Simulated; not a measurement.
# The antisite H_Al in AlH3 (R-3c) at charge +1, part 3 of 3

Aim: the structure, spin and electronic states of H_Al in AlH3 (R-3c) with charge +1. The model is a cell of 64 host atoms with 1 Al taken out and 1 H put in.

Plane-wave PAW DFT, LDA and r2SCAN; relaxation and single points of a defect supercell at fixed charge in a uniform background.

So far. Step 2 (Geometry, LDA): Among the atoms that came to bonding distance: H43–H58 0.83 Å (from 1.71); H38–H23 0.80 Å (from 2.44); H28–H56 0.80 Å (from 2.44).

## Step 4: Single point on the relaxed structure, r2SCAN

Level of this step: plane-wave PAW DFT, r2SCAN; single point of a charged defect supercell on the structure relaxed with LDA.

r2SCAN on the same structure is run to see how far the result rests on the functional, though not on the errors that semilocal functionals share; the sampling changes too, to the zone centre alone, so differences hold both changes.

The sampling is now the zone centre alone.

qp1_M1.r2scan/input.yaml

```yaml
crystal:
  checkpoint: "../qp1_M1.relax_smeared.run"
  host: checkpoint
total_charge: 1
basis:
  ecutwfc: 500
  xc_grid: 2
hamiltonian:
  xc: r2scan
kpoints:
  mp_grid: { grid: [1, 1, 1] }
magnetization:
  spin_polarized: true
  initial_magnetization: 1
  spin_locking: { lock_magnetization: hard }
scf:
  occupations: { method: fermi_dirac, width: 0.01 }
  max_iter: 60
output:
  forces: true
  eigenvalues: true
  charged_corrections:
    epsilon: [5.15, 5.15, 5.35]
    static_epsilon: [11.67, 11.67, 14.54]
    defect_position: [0.5, 0.5, 0.5]
checkpoint:
  write: "../qp1_M1.r2scan.run"
  compress: false
  write_wavefunctions: false
  write_every: 100000
```

Started as:

```
$ dft run input.yaml --threads 2 --pin off --max-ram 3768MiB --backend cpu --events-out ev --progress --plain --runs-dir out
```

Numbers of over 12 decimals in the logs are rounded to 6 here.

What it wrote:

```text
[...]
Warning: This run holds its total moment fixed (magnetization.spin_locking.lock_magnetization: hard) and mixes its density by anderson or broyden (scf.mixing.algorithm, typed or taken by auto). [...]
[...]
Crystal: 64 atoms, lattice volume = 497.759 Å³
Basis set: ecut = 500 eV, 12605 PW (Γ), exchange–correlation on 144×144×144 points (8 copies of the dense FFT grid, shifted against one another)
Bands: 111, of which v1, the nominal top of the filled ones, is band 47 counted from 1 (46 counted from 0)
Symmetry: 1 space group operations
[...]
k-points: 1
[...]
Starting moments: Σ|m| = 1 μB on 64 of 64 sites
[...]
--- Forces (eV/Å), atoms counted from 1 ---
  atom   1  Al     0.01936966     0.00978340    -0.01826620
  atom   2  Al     0.04304004     0.04567620     0.00724876
  [... 10 atoms left out ...]
  atom  13  H     -0.15335546    -0.12010157    -0.07405786
  [... 7 atoms left out ...]
  atom  21  H     -0.16880375     0.02018817    -0.06903445
  [... 1 atom left out ...]
  atom  23  H      0.41535602     0.50394634     0.76563105
  [... 4 atoms left out ...]
  atom  28  H      0.17273261    -0.61157818     0.79074045
  [... 9 atoms left out ...]
  atom  38  H     -0.41745585    -0.55933330    -0.77757681
  atom  39  H      0.07667113     0.18488677    -0.01214130
  [... 3 atoms left out ...]
  atom  43  H     -0.14893849    -0.57680760    -0.58353936
  [... 8 atoms left out ...]
  atom  52  H     -0.10691137     0.12066251     0.04161124
  [... 3 atoms left out ...]
  atom  56  H     -0.13458963     0.55229598    -0.84891487
  [... 1 atom left out ...]
  atom  58  H      0.10781637     0.52469810     0.61536084
  [... 6 atoms left out ...]
  max |Σ_I F_I| component: 2.79e-4 eV/Å
[...]
--- Band table (eV) ---
[...]
[key lines of the parts left out:]
SCF converged after 15 iterations
Magnetization: 1.0000 μB (47.0000 up, 46.0000 down)
Free energy (F): -8889.794753 eV
Fermi energy:    4.421248 (↑ 4.856804, ↓ 2.827883) eV
```

The job ended after 31 s (2 threads of Arm Neoverse V2, shared host; peak memory 1.1 GiB; 61 s of CPU time).

Under r2SCAN at the zone centre alone the largest force component on this structure is 0.85 eV/Å, so it isn't at rest in these settings. Filled and empty levels lie 0.25 eV apart, against 0.09 eV under LDA at the same k-points.

The atoms' spheres hold 0.21 of the 1 μB, none over 0.02 μB.

From the caveats of place-levels on the LDA run of this state at a 2×2×2 shifted mesh, each cut to its opening words:

- charge +1 (1 μB): how wide its charge is, is not read beside other atoms or cores, and a band state would take no correction
- charge +1 (1 μB): a band-filling correction moves a carrier to the host's band edge, which changes its energy by -0.281 eV
- charge +1 (1 μB): its alignment with the host at atomic sites is doubtful: the mean over the far sites moves by +0.0697 eV from their farther parts to their nearer, more than [...]
- charge +1 (1 μB): its alignment with the host at atomic sites is doubtful: the bonds of the host's hydrogens, which are not read, differ in the charged cell from the host's by [...]
- charge +1 (1 μB): the host's ions (past the first shell or, of a walk that freed a part, those that it held) aren't shown at rest: they stand up to 0.278 Å off their sites, 2.08 [...]
- charge +1 (1 μB): its sublattices stand up to 0.0412 Å off the host's, which by the two runs' forces adds about -0.01 eV to its energy against the host's, and moves the band [...]
- charge +1 (1 μB): its displacements don't fall off away from the defect: farther atoms stand 0.056 Å off the host's places
- charge +1 (1 μB): its moments are held at its close (magnetization.spin_locking), by a field of 0.086 eV a Bohr magneton, and its energy and levels are of the state that this [...]

## Step 5: Outcome

```yaml
charge: +1
total_moment: 1.00 μB, locked in the input
energy_gained_in_the_first_finished_relaxation_of_this_state_as_set_up: 7.66 eV, from the randomly displaced start
largest_displacement_from_the_ideal_sites_lda: 2.61 Å
neighbours_of_h58_lda: H 0.83, H 1.47, H 2.14, Al 2.15, H 2.23, H 2.23 Å
move_of_h58_off_its_site: 1.31 Å
states_at_the_filling_edge: highest filled above lowest empty
```

What this shows: At charge +1 the cell relaxes by 7.66 eV from its start (a figure that depends in part on that start) in its first finished relaxation; after the last one (LDA) atoms stand up to 2.61 Å from the ideal sites. place-levels (LDA) holds charge +1 at 1 μB, and puts (+2/+1) at 2.30 eV (with band filling) (no change of the lowest state) and (+1/0) at 1.09 eV (with band filling) (no change of the lowest state) above the valence top, with a gap of 2.28 eV. The energy fell by 7.664 eV from the randomly displaced start; against the sites as typed, H28 ends farthest off, by 2.61 Å, once the mean shift is taken out. H58 ends 1.31 Å from where it was put, so the defect's name tells the start alone. Under LDA at a 2×2×2 shifted mesh the largest force component on this structure is 0.27 eV/Å, so it isn't at rest in these settings. Under LDA at a 2×2×2 shifted mesh, the highest filled level lies above the lowest empty one, over k-points or spin channels, under a smearing of 0.01 eV. Under LDA at a 2×2×2 shifted mesh, the place-levels run that reads this state adds a band-filling term of -0.28 eV, which it does where it finds carriers beyond a band edge of the host. Under LDA the spin or a carrier reads as spread out; as far as it is, those hyperfine couplings shrink as the cell grows and aren't those of a centre alone. Fixed occupations did not converge here, and a width of 0.01 eV did. Keep in mind: the images are only 8.6 Å apart; LDA makes the gap too small and tends to spread out bound carriers; force components of up to 0.27 eV/Å remain in a run at the final settings.

[Logs are printed without paths, hosts, clocks, repeated set-up lines and the standing remarks that a program may print on its own settings, such as how far it seeks lower states.]

[Hosts, paths, dates, database ids (printed as entryN), source tags and the programs' standing remarks are cut or masked in the printed files.]

[A defect's name tells the site on which it was built; relaxed atoms can leave that site.]

[For some hosts the program warned that the k-mesh of the response run may be too coarse for force constants and the static dielectric constant; such warnings are not shown here.]
